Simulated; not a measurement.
# Cu_i (void) in BP (F-43m), charge 0

Aim: the structure, spin and electronic states of Cu_i (void) in BP (F-43m) with charge 0. The model is a cell of 54 host atoms with 1 Cu put in.

Main program and level: unnamed code; plane-wave PAW DFT, r2SCAN; relaxation and single points of a defect supercell.

## (1) The starting structure

The cell holds 55 atoms: 27 B, 27 P and 1 Cu. Its edges and angles: a = 9.623 Å, b = 9.623 Å, c = 9.623 Å, α = 60.0°, β = 60.0°, γ = 60.0°. It derives from BP (space group F-43m). Nearest the centre at fractional (0.750, 0.083, 0.750): Cu55 at 0.00 Å, B41 at 1.96 Å, B5 at 1.96 Å, B37 at 1.96 Å, B47 at 1.96 Å, P52 at 2.27 Å, P36 at 2.27 Å, P54 at 2.27 Å.

Coordinates:

```xyz
55
Lattice="0.0000 6.8046 6.8046 6.8046 0.0000 6.8046 6.8046 6.8046 0.0000" Properties=species:S:1:pos:R:3 pbc="T T T"
B     0.0000    0.0000    0.0000
P     3.4023    3.4023    3.4023
B     2.2682    2.2682    0.0000
P     5.6705    5.6705    3.4023
B     4.5364    4.5364    0.0000
P     7.9386    7.9386    3.4023
B     2.2682    0.0000    2.2682
P     5.6705    3.4023    5.6705
B     4.5364    2.2682    2.2682
P     7.9386    5.6705    5.6705
B     6.8046    4.5364    2.2682
P    10.2068    7.9386    5.6705
B     4.5364    0.0000    4.5364
P     7.9386    3.4023    7.9386
B     6.8046    2.2682    4.5364
P    10.2068    5.6705    7.9386
B     9.0727    4.5364    4.5364
P    12.4750    7.9386    7.9386
B     0.0000    2.2682    2.2682
P     3.4023    5.6705    5.6705
B     2.2682    4.5364    2.2682
P     5.6705    7.9386    5.6705
B     4.5364    6.8046    2.2682
P     7.9386   10.2068    5.6705
B     2.2682    2.2682    4.5364
P     5.6705    5.6705    7.9386
B     4.5364    4.5364    4.5364
P     7.9386    7.9386    7.9386
B     6.8046    6.8046    4.5364
P    10.2068   10.2068    7.9386
B     4.5364    2.2682    6.8046
P     7.9386    5.6705   10.2068
B     6.8046    4.5364    6.8046
P    10.2068    7.9386   10.2068
B     9.0727    6.8046    6.8046
P    12.4750   10.2068   10.2068
B     0.0000    4.5364    4.5364
P     3.4023    7.9386    7.9386
B     2.2682    6.8046    4.5364
P     5.6705   10.2068    7.9386
B     4.5364    9.0727    4.5364
P     7.9386   12.4750    7.9386
B     2.2682    4.5364    6.8046
P     5.6705    7.9386   10.2068
B     4.5364    6.8046    6.8046
P     7.9386   10.2068   10.2068
B     6.8046    9.0727    6.8046
P    10.2068   12.4750   10.2068
B     4.5364    4.5364    9.0727
P     7.9386    7.9386   12.4750
B     6.8046    6.8046    9.0727
P    10.2068   10.2068   12.4750
B     9.0727    9.0727    9.0727
P    12.4750   12.4750   12.4750
Cu    5.6705   10.2068    5.6705
```

Screening for the image-charge correction: ε∞ = 9.31, ε0 = 9.42, computed on the host (DFPT, PBEsol, on the r2SCAN cell), and a cell off the functional's own equilibrium shifts the ionic part.

The cell's shortest repeat is 9.6 Å.

The total moment is held at 1 μB.

## (2) Relaxing the atoms, r2SCAN

Random displacements of about 0.05 Å break the site symmetry at the start, so that the relaxation can reach a distorted minimum if there is one. Forces are taken on a 2×2×2 shifted mesh. The electron count is odd, so at least one spin is unpaired; this run locks the moment at 1 μB.

q0_M1.relax/input.yaml

```yaml
crystal:
  lattice:
    - [0.0, 2.26818541, 2.26818541]
    - [2.26818541, 0.0, 2.26818541]
    - [2.26818541, 2.26818541, 0.0]
  atoms:
    - { symbol: B, position: [0.0, 0.0, 0.0] }
    - { symbol: P, position: [0.75, 0.75, 0.75] }
  supercell: [3, 3, 3]
  defects: [{ interstitial: { symbol: Cu, position: [0.75, 0.083333, 0.75] } }]
basis:
  ecutwfc: 500
  xc_grid: 2
hamiltonian:
  xc: r2scan
  pseudopotentials: { kind: paw, paw: { folder: soft_1 } }
kpoints:
  mp_grid: { grid: [2, 2, 2], shift: [0.5, 0.5, 0.5] }
magnetization:
  spin_polarized: true
  initial_magnetization: 1
  spin_locking: { lock_magnetization: hard }
scf:
  occupations: { method: fixed }
  max_iter: 100
output:
  forces: true
  charged_corrections: { epsilon: 9.31, static_epsilon: 9.42 }
relax:
  f_tol: 0.02
  max_steps: 80
  random_displacement: { amplitude: 0.05, seed: 4864 }
checkpoint:
  write: "../q0_M1.relax.run"
  compress: false
  write_wavefunctions: true
  write_every: 100000
```

Command:

```console
$ dft run input.yaml --threads 4 --pin off --max-ram 7536MiB --backend cpu --events-out ev --progress --plain --runs-dir out
```

Numbers of over 12 decimals in the logs are rounded to 6 here.

The program printed:

```text
[... repeated set-up lines and file paths are left out, and long positions are rounded to six places ...]
Warning: This run holds its total moment fixed (magnetization.spin_locking.lock_magnetization: hard) and mixes its density by anderson or broyden (scf.mixing.algorithm, typed or taken by auto). [...]
Engine: dft, aarch64-unknown-linux-gnu
Pseudopotentials: kind: paw
Pseudopotential: B, paw, valence charge 3, recommended cutoff 500 eV (meta_gga), soft_1/B.paw
Pseudopotential: P, paw, valence charge 5, recommended cutoff 500 eV (meta_gga), soft_1/P.paw
Pseudopotential: Cu, paw, valence charge 19, recommended cutoff 500 eV (meta_gga), soft_1/Cu.paw
Functional definition: r2SCAN
  parameter k0 = 0.174
  parameter k1 = 0.065
  parameter a1 = 4.9479
  exchange = r2scan_x(k0 = k0, k1 = k1, a1 = a1)
  correlation = r2scan_c
Crystal: 55 atoms, lattice volume = 630.129 Å³
Basis set: ecut = 500 eV, 16049 PW (Γ), exchange–correlation on 144×144×144 points (8 copies of the dense FFT grid, shifted against one another)
Bands: 173, of which v1, the nominal top of the filled ones, is band 118 counted from 1 (117 counted from 0)
Symmetry: 1 space group operations
k-points: 4 of 8 (time reversal used)
Non-local potential: B, projectors of the file, l = 0: 2, l = 1: 2, l = 2: 1
Non-local potential: P, projectors of the file, l = 0: 2, l = 1: 2, l = 2: 1
Non-local potential: Cu, projectors of the file, l = 0: 3, l = 1: 2, l = 2: 3, l = 3: 1
PAW form: soft (Blöchl's): semilocal exchange-correlation on the pseudo side does not see the compensation charge
PAW frozen core: B, regenerated for the run's functional (the file was generated under x = pbe(κ = 0.804, μ = 0.219515), c = pbe(β = 0.066725))
PAW frozen core: P, regenerated for the run's functional (the file was generated under x = pbe(κ = 0.804, μ = 0.219515), c = pbe(β = 0.066725))
PAW frozen core: Cu, regenerated for the run's functional (the file was generated under x = pbe(κ = 0.804, μ = 0.219515), c = pbe(β = 0.066725))
PAW one-centre angular grid: B, 302 points (default); XC on 223 of its mesh's 2233 points in the sphere
PAW one-centre angular grid: P, 302 points (default); XC on 160 Gauss nodes
PAW one-centre angular grid: Cu, 590 points (default); XC on 160 Gauss nodes
Initial density: superposition of atomic densities (chi_scale 0.1, normalization cell)
Starting moments: Σ|m| = 1 μB on 55 of 55 sites
Initial wavefunctions: pseudopotential atomic-orbital guess
Functional: x = r2scan, c = r2scan; τ floored in thin density (d = 2e-4 eV/Å³)
SCF iter   1: F=—  HF=-31387.290851 eV  |F-HF|=—  |Δ(HF+E_count)|=         —  Δρ=5.58e-2 (↑5.49e-2 ↓5.58e-2)  dr2=7.60e1  dr2_τ=1.49e0  dr2_m=2.61e-3  M=1.000 μB ∫|m|=1.000 μB  β_m=1.20  ethr=3.10e-3  ⟨swp⟩=5.8  Hψ=4899  notcnv=0  defer=407
preconditioner: auto → Resta (q_TF=auto, 2.315 Å⁻¹)  ε∞=4.7  [insulator: Δε(μ)=0.089 eV  Ē_g=11.573 eV  n_scr=136 (ndim 8)  ℏωp=22.3 eV  f_vac=0.000  ε∞_Penn≈4.7]
spin=Collinear: Resta preconditioning applied to the charge; magnetization (m = ρ↑ − ρ↓) channel mixes plain (no charge-response kernel on spin).
SCF iter   2: F=—  HF=-31379.640811 eV  |F-HF|=—  |Δ(HF+E_count)|=    7.65e0  Δρ=3.40e-2 (↑3.35e-2 ↓3.40e-2)  dr2=2.57e1  dr2_τ=5.36e-2  dr2_m=1.74e-3  M=1.000 μB ∫|m|=1.007 μB  β_m=1.20  ethr=3.10e-3  ⟨swp⟩=5.0  Hψ=3671  notcnv=0  defer=400  κ⁻¹=1.0e0(r=1)
SCF iter   3: F=—  HF=-31376.347802 eV  |F-HF|=—  |Δ(HF+E_count)|=    3.29e0  Δρ=2.19e-2 (↑2.18e-2 ↓2.19e-2)  dr2=1.19e1  dr2_τ=3.80e-2  dr2_m=1.73e-4  M=1.000 μB ∫|m|=1.012 μB  β_m=1.20  ethr=3.10e-3  ⟨swp⟩=2.0  Hψ=2450  notcnv=0  defer=385  κ⁻¹=7.2e-2(r=2)
SCF iter   4: F=—  HF=-31374.801424 eV  |F-HF|=—  |Δ(HF+E_count)|=    1.55e0  Δρ=6.69e-3 (↑6.69e-3 ↓6.66e-3)  dr2=1.08e0  dr2_τ=5.72e-3  dr2_m=3.89e-5  M=1.000 μB ∫|m|=1.021 μB  β_m=1.20  ethr=3.10e-3  ⟨swp⟩=2.0  Hψ=1854  notcnv=0  defer=393  κ⁻¹=3.8e-3(r=3)
SCF iter   5: F=—  HF=-31374.801735 eV  |F-HF|=—  |Δ(HF+E_count)|=   3.10e-4  Δρ=5.03e-3 (↑5.03e-3 ↓5.03e-3)  dr2=5.52e-1  dr2_τ=7.18e-4  dr2_m=1.06e-5  M=1.000 μB ∫|m|=1.016 μB  β_m=1.20  ethr=4.61e-4  ⟨swp⟩=2.8  Hψ=1960  notcnv=0  defer=427  κ⁻¹=1.5e-3(r=4)
SCF iter   6: F=—  HF=-31374.764562 eV  |F-HF|=—  |Δ(HF+E_count)|=   3.72e-2  Δρ=1.14e-3 (↑1.05e-3 ↓1.14e-3)  dr2=2.25e-2  dr2_τ=2.96e-4  dr2_m=4.21e-5  M=1.000 μB ∫|m|=1.015 μB  β_m=1.20  ethr=2.35e-4  ⟨swp⟩=2.8  Hψ=2192  notcnv=0  defer=426  κ⁻¹=2.4e-4(r=5)
SCF iter   7: F=—  HF=-31374.765819 eV  |F-HF|=—  |Δ(HF+E_count)|=   1.26e-3  Δρ=6.22e-4 (↑6.22e-4 ↓6.22e-4)  dr2=5.19e-3  dr2_τ=1.51e-4  dr2_m=2.91e-6  M=1.000 μB ∫|m|=1.017 μB  β_m=1.20  ethr=9.58e-6  ⟨swp⟩=2.9  Hψ=1586  notcnv=0  defer=428  κ⁻¹=1.4e-5(r=6)
SCF iter   8: F=—  HF=-31374.769111 eV  |F-HF|=—  |Δ(HF+E_count)|=   3.29e-3  Δρ=3.70e-4 (↑3.70e-4 ↓3.09e-4)  dr2=1.47e-3  dr2_τ=9.87e-6  dr2_m=9.66e-6  M=1.000 μB ∫|m|=1.018 μB  β_m=1.20  ethr=2.21e-6  ⟨swp⟩=2.0  Hψ=1942  notcnv=0  defer=428  κ⁻¹=1.6e-6(r=7)
SCF iter   9: F=—  HF=-31374.769288 eV  |F-HF|=—  |Δ(HF+E_count)|=   1.78e-4  Δρ=2.61e-4 (↑2.49e-4 ↓2.61e-4)  dr2=8.93e-4  dr2_τ=3.75e-6  dr2_m=4.07e-7  M=1.000 μB ∫|m|=1.017 μB  β_m=1.20  ethr=6.27e-7  ⟨swp⟩=1.0  Hψ=1002  notcnv=0  defer=428  κ⁻¹=4.6e-7(r=8)
SCF iter  10: F=—  HF=-31374.769194 eV  |F-HF|=—  |Δ(HF+E_count)|=   9.41e-5  Δρ=2.75e-5 (↑2.75e-5 ↓2.66e-5)  dr2=9.31e-6  dr2_τ=1.27e-7  dr2_m=2.21e-7  M=1.000 μB ∫|m|=1.016 μB  β_m=1.20  ethr=4.26e-9  ⟨swp⟩=4.1  Hψ=5340  notcnv=0  κ⁻¹=3.2e-7(r=8)
SCF iter  11: F=-31374.769204 eV  HF=-31374.769207 eV  |F-HF|=2.81e-6  |Δ(HF+E_count)|=   1.26e-5  Δρ=1.89e-5 (↑1.89e-5 ↓1.84e-5)  dr2=7.16e-6  dr2_τ=1.67e-7  dr2_m=6.02e-9  M=1.000 μB ∫|m|=1.017 μB  ethr=3.96e-9  ⟨swp⟩=4.0  Hψ=3795  notcnv=0
SCF 1 converged in 11 iterations: F = -31374.769204 eV  dr2 = 7.16e-6
  greatest PAW one-centre occupation: 1.002 electrons in one spin orbital (limit 2), on the Cu atom at site 54 (counted from 0), in its partial waves of l = 0
relax step   1: F+E_penalty+E_count = -31374.76920388 eV  Δ(F+E_penalty+E_count) = +0.000e0 eV  max|allowed force component| = 3.602e0 eV/Å  Δτ_max = 0.0000 Å  (11 SCF iters, dr2 threshold 1.00e-5 eV, accepted)
[... the SCF cycles and remarks between the steps are left out from here to the last step ...]
relax step   2: F+E_penalty+E_count = -31376.50531456 eV  Δ(F+E_penalty+E_count) = -1.736e0 eV  max|allowed force component| = 1.432e0 eV/Å  Δτ_max = 0.0833 Å  (8 SCF iters, dr2 threshold 1.00e-4 eV, accepted)
relax step   3: F+E_penalty+E_count = -31376.93682824 eV  Δ(F+E_penalty+E_count) = -4.315e-1 eV  max|allowed force component| = 8.145e-2 eV/Å  Δτ_max = 0.0505 Å  (6 SCF iters, dr2 threshold 1.00e-4 eV, accepted)
relax step   4: F+E_penalty+E_count = -31376.93767596 eV  Δ(F+E_penalty+E_count) = -8.477e-4 eV  max|allowed force component| = 4.455e-2 eV/Å  Δτ_max = 0.0033 Å  (6 SCF iters, dr2 threshold 4.15e-7 eV, accepted)
relax step   5: F+E_penalty+E_count = -31376.93796354 eV  Δ(F+E_penalty+E_count) = -2.876e-4 eV  max|allowed force component| = 2.788e-2 eV/Å  Δτ_max = 0.0022 Å  (6 SCF iters, accepted)
relax step   6: F+E_penalty+E_count = -31376.93801683 eV  Δ(F+E_penalty+E_count) = -5.329e-5 eV  max|allowed force component| = 2.116e-2 eV/Å  Δτ_max = 0.0013 Å  (5 SCF iters, accepted)
relax step   7: F+E_penalty+E_count = -31376.93795629 eV  Δ(F+E_penalty+E_count) = +6.054e-5 eV  max|allowed force component| = 2.122e-2 eV/Å  Δτ_max = 0.0054 Å  (6 SCF iters, rejected (line search))
SCF iter   1: F=—  HF=-31376.938005 eV  |F-HF|=—  |Δ(HF+E_count)|=         —  Δρ=6.29e-5 (↑6.18e-5 ↓6.29e-5)  dr2=8.46e-5  dr2_τ=1.03e-4  dr2_m=3.71e-8  M=1.000 μB ∫|m|=1.013 μB  β_m=1.20  ethr=2.98e-7  ⟨swp⟩=5.0  Hψ=2805  notcnv=0  defer=427
SCF iter   2: F=—  HF=-31376.938086 eV  |F-HF|=—  |Δ(HF+E_count)|=   8.07e-5  Δρ=4.47e-5 (↑4.47e-5 ↓4.46e-5)  dr2=4.61e-5  dr2_τ=1.31e-7  dr2_m=2.41e-9  M=1.000 μB ∫|m|=1.013 μB  β_m=1.20  ethr=3.60e-8  ⟨swp⟩=2.0  Hψ=2386  notcnv=0  defer=427  κ⁻¹=1.0e0(r=1)
SCF iter   3: F=—  HF=-31376.938079 eV  |F-HF|=—  |Δ(HF+E_count)|=   6.81e-6  Δρ=2.54e-5 (↑2.53e-5 ↓2.54e-5)  dr2=1.28e-5  dr2_τ=5.11e-8  dr2_m=6.84e-10  M=1.000 μB ∫|m|=1.013 μB  β_m=1.20  ethr=1.96e-8  ⟨swp⟩=2.8  Hψ=1823  notcnv=0  defer=427  κ⁻¹=9.7e-2(r=2)
SCF iter   4: F=—  HF=-31376.938078 eV  |F-HF|=—  |Δ(HF+E_count)|=   8.11e-7  Δρ=6.62e-6 (↑6.60e-6 ↓6.62e-6)  dr2=9.82e-7  dr2_τ=1.73e-9  dr2_m=4.74e-10  M=1.000 μB ∫|m|=1.013 μB  β_m=1.20  ethr=5.43e-9  ⟨swp⟩=2.0  Hψ=1934  notcnv=0  defer=427  κ⁻¹=1.6e-3(r=3)
SCF iter   5: F=—  HF=-31376.938078 eV  |F-HF|=—  |Δ(HF+E_count)|=   1.14e-7  Δρ=2.53e-6 (↑2.53e-6 ↓2.41e-6)  dr2=1.04e-7  dr2_τ=2.71e-10  dr2_m=5.17e-10  M=1.000 μB ∫|m|=1.013 μB  β_m=1.20  ethr=4.18e-10  ⟨swp⟩=2.0  Hψ=1934  notcnv=0  defer=427  κ⁻¹=4.4e-4(r=4)
SCF iter   6: F=-31376.938078 eV  HF=-31376.938078 eV  |F-HF|=1.26e-9  |Δ(HF+E_count)|=   3.09e-8  Δρ=1.19e-6 (↑1.17e-6 ↓1.19e-6)  dr2=2.61e-8  dr2_τ=7.27e-11  dr2_m=5.31e-11  M=1.000 μB ∫|m|=1.013 μB  ethr=4.26e-11  ⟨swp⟩=4.0  Hψ=3419  notcnv=0
SCF 8 converged in 6 iterations: F = -31376.938078 eV  dr2 = 2.61e-8
relax step   8: F+E_penalty+E_count = -31376.93807847 eV  Δ(F+E_penalty+E_count) = -6.165e-5 eV  max|allowed force component| = 9.219e-3 eV/Å  Δτ_max = 0.0026 Å  (6 SCF iters, accepted)
NSCF: frozen V_eff on 4 k-points
the band table was solved once a step of the walk had ended and its energy, with any forces and stress, was formed, with the checks that follow a solve (8044 applications of the Hamiltonian). They found nothing against the state; [...]
iter 1 solved again at ethr=1.12e-11 eV; its pass at ethr=3.10e-3 eV (dr2=2.62e-8 eV) is discarded
SCF iter   1: F=—  HF=-31376.938078 eV  |F-HF|=—  |Δ(HF+E_count)|=         —  Δρ=1.19e-6 (↑1.17e-6 ↓1.19e-6)  dr2=2.62e-8  dr2_τ=7.25e-11  dr2_m=5.27e-11  M=1.000 μB ∫|m|=1.013 μB  β_m=1.20  ethr=1.12e-11  ⟨swp⟩=1.0  Hψ=3840  notcnv=0
SCF iter   2: F=-31376.938078 eV  HF=-31376.938078 eV  |F-HF|=2.60e-9  |Δ(HF+E_count)|=   2.47e-9  Δρ=8.76e-7 (↑8.76e-7 ↓8.73e-7)  dr2=1.41e-8  dr2_τ=3.64e-11  dr2_m=3.69e-12  M=1.000 μB ∫|m|=1.013 μB  ethr=1.11e-11  ⟨swp⟩=3.0  Hψ=2398  notcnv=0
SCF 9 converged in 2 iterations: F = -31376.938078 eV  dr2 = 1.41e-8
NSCF: frozen V_eff on 4 k-points
the band table was solved once a step of the walk had ended and its energy, with any forces and stress, was formed, with the checks that follow a solve (5006 applications of the Hamiltonian). They found nothing against the state; [...]
SCF converged after 2 iterations
Stability not checked: this state was not tested for a lower state beside it, because the mixer in use, unlike msr1, does not test its closes by its own steps (another_mixer; see scf.mixing.algorithm and scf.lower_state_search)
Magnetization: 1.0000 μB (118.0000 up, 117.0000 down)
Absolute magnetization: 1.0141 μB (∫|ρ↑−ρ↓|, with the PAW one-centre terms)
Spin contamination: 0.0004 ħ² per cell (⟨S²⟩ above its minimum at these occupations)
Per-site moments (μB) at R_I (Å): [(0.00496887, 0.801851), (0.00422873, 0.806202), (0.00450595, 0.800254), [... 52 left out ...]
Free energy (F): -31376.938078 eV
Harris-Foulkes:  -31376.938078 eV  (|F-HF|=2.60e-9)
Internal energy: -31376.938078 eV  (E = F + TS)
E sigma→0 (E₀):  -31376.938078 eV
Fermi energy:    11.260057 (↑ 11.260057, ↓ 9.390249) eV
--- Per-component energies (eV) ---
  E_band       = 40.042357
  E_kinetic    = 3537.952255
  E_local      = -9592.618515  (includes V_loc(G=0)·N_el)
  E_nonlocal   = 1952.705412
  E_hartree    = 4056.706619
  E_xc         = -2810.419072
  E_vxc        = -3045.078971  (∫ρ·V_xc dr)
  E_paw        = -19266.197914  (= ΣΔE_a)
  E_vpaw       = -1066.436800  (= ΣTr[D̂ρ^β])
  E_aug_tail   = 0.000437  (compensation charges beyond the density's cutoff)
  E_vtau       = 140.106870  (kinetic-family band-sum trace: ∫τ·v_τ [+ j·A + Jᵃ·Aᵃ] dr)
  E_ewald      = -9251.815514
  E_core_change = -3.251787  (= ΣΔE_core)
  E_smearing   = -0.000000  (= −TS)
  E_closure    = 0.000000  (closes the sum)
  Σ components = -31376.938078   (vs F -31376.938078, Δ=0.00e0)
--- Forces (eV/Å), atoms counted from 1 ---
  atom   1  B      0.00006742     0.00003792    -0.00007400
  atom   2  P      0.00034920     0.00014522     0.00011132
  [... 2 atoms left out ...]
  atom   5  B      0.00200936     0.00020337     0.00065147
  [... 16 atoms left out ...]
  atom  22  P      0.00174225     0.00042449     0.00018010
  [... 1 atom left out ...]
  atom  24  P     -0.00186759     0.00094769     0.00060171
  [... 11 atoms left out ...]
  atom  36  P      0.00122826    -0.00018720     0.00051504
  atom  37  B      0.00114075    -0.00066350     0.00276646
  [... 3 atoms left out ...]
  atom  41  B     -0.00266518    -0.00193106    -0.00216491
  [... 5 atoms left out ...]
  atom  47  B      0.00058408     0.00278952    -0.00027686
  [... 4 atoms left out ...]
  atom  52  P      0.00054890    -0.00034294    -0.00046989
  [... 1 atom left out ...]
  atom  54  P      0.00187372     0.00014497     0.00097039
  atom  55  Cu    -0.00921455    -0.00560604    -0.00637057
  max |Σ_I F_I| component: 1.51e-3 eV/Å
--- Band table (eV; the first three rows and the last of 8) ---
  k-point 0 ↑: bands = ["-108.0712", "-63.9328", "-63.9278", "-63.9274", [... 165 left out ...] "16.0394", "16.0395", "17.0482", "17.0483"]
  k-point 1 ↑: bands = ["-108.0712", "-63.9328", "-63.9278", "-63.9274", [... 165 left out ...] "15.9825", "16.0597", "16.1472", "16.1951"]
  [... further k-points left out ...]
--- Relaxed structure (8 steps of the walk, 7 accepted, 0 SCFs on fresh bases) ---
  F+E_penalty+E_count = -31376.93807847 eV   max|allowed force component| = 9.219e-3 eV/Å
  atoms:
    - { symbol: B, position: [0.001226, 0.001138, 0.001209] }
    - { symbol: P, position: [0.249923, 0.250593, 0.249916] }
    [... 2 atoms left out ...]
    - { symbol: B, position: [0.010383, -0.002625, 0.663365] }
    [... 16 atoms left out ...]
    - { symbol: P, position: [0.577009, 0.256786, 0.576975] }
    [... 1 atom left out ...]
    - { symbol: P, position: [0.577261, 0.256545, 0.922522] }
    [... 11 atoms left out ...]
    - { symbol: P, position: [0.577015, 0.910992, 0.922769] }
    - { symbol: B, position: [0.663372, -0.002658, 0.010428] }
    [... 3 atoms left out ...]
    - { symbol: B, position: [0.663064, -0.002946, 0.663040] }
    [... 5 atoms left out ...]
    - { symbol: B, position: [0.663356, 0.344464, 0.663327] }
    [... 4 atoms left out ...]
    - { symbol: P, position: [0.922773, 0.911015, 0.577001] }
    [... 1 atom left out ...]
    - { symbol: P, position: [0.922518, 0.911271, 0.922510] }
    - { symbol: Cu, position: [0.749671, 0.083852, 0.749797] }
```

Run time: 7.5 min. Hardware: 4 threads of Arm Neoverse V1, shared host; peak memory 3.8 GiB.

The steps of the relaxation:

| step | energy less that of the first step (eV) | largest force component (eV/Å) |
| --- | --- | --- |
| 1 | 0.0000 | 3.6020 |
| 2 | -1.7361 | 1.4322 |
| 3 | -2.1676 | 0.0814 |
| 4 | -2.1685 | 0.0445 |
| 5 | -2.1688 | 0.0279 |
| 6 | -2.1688 | 0.0212 |
| 7 | -2.1688 | 0.0212 |
| 8 | -2.1689 | 0.0092 |

Relaxation step 7 was tried and not accepted.

The atoms that moved most (Å, from the sites as typed, ahead of the random displacement, the mean shift of all atoms taken out):

| atom | dx | dy | dz | length |
| --- | --- | --- | --- | --- |
| P22 | 0.000 | -0.085 | 0.000 | 0.085 |
| P36 | 0.000 | 0.000 | -0.085 | 0.085 |
| P52 | -0.085 | 0.000 | 0.000 | 0.085 |
| B47 | 0.050 | -0.044 | 0.050 | 0.083 |
| B41 | -0.048 | -0.048 | -0.048 | 0.083 |
| B37 | 0.050 | 0.050 | -0.044 | 0.083 |
| B5 | -0.044 | 0.050 | 0.049 | 0.082 |
| P24 | 0.081 | 0.000 | 0.000 | 0.081 |

The largest force component ends at 0.0092 eV/Å, within the tolerance of 0.02 eV/Å. The energy fell by 2.17 eV, counted from the randomly displaced start.

Neighbours of Cu55 at the end:

| atom | distance (Å) |
| --- | --- |
| B41 | 2.044 |
| B47 | 2.048 |
| B37 | 2.048 |
| B5 | 2.048 |
| P24 | 2.350 |
| P22 | 2.351 |
| P36 | 2.351 |
| P40 | 2.351 |
| P54 | 2.351 |
| P52 | 2.352 |

[end of part 1 of 2]

[Logs are printed without paths, hosts, clocks, repeated set-up lines and the standing remarks that a program may print on its own settings, such as how far it seeks lower states.]

[Hosts, paths, dates, database ids (printed as entryN), source tags and the programs' standing remarks are cut or masked in the printed files.]

[A defect's name tells the site on which it was built; relaxed atoms can leave that site.]

[For some hosts the program warned that the k-mesh of the response run may be too coarse for force constants and the static dielectric constant; such warnings are not shown here.]
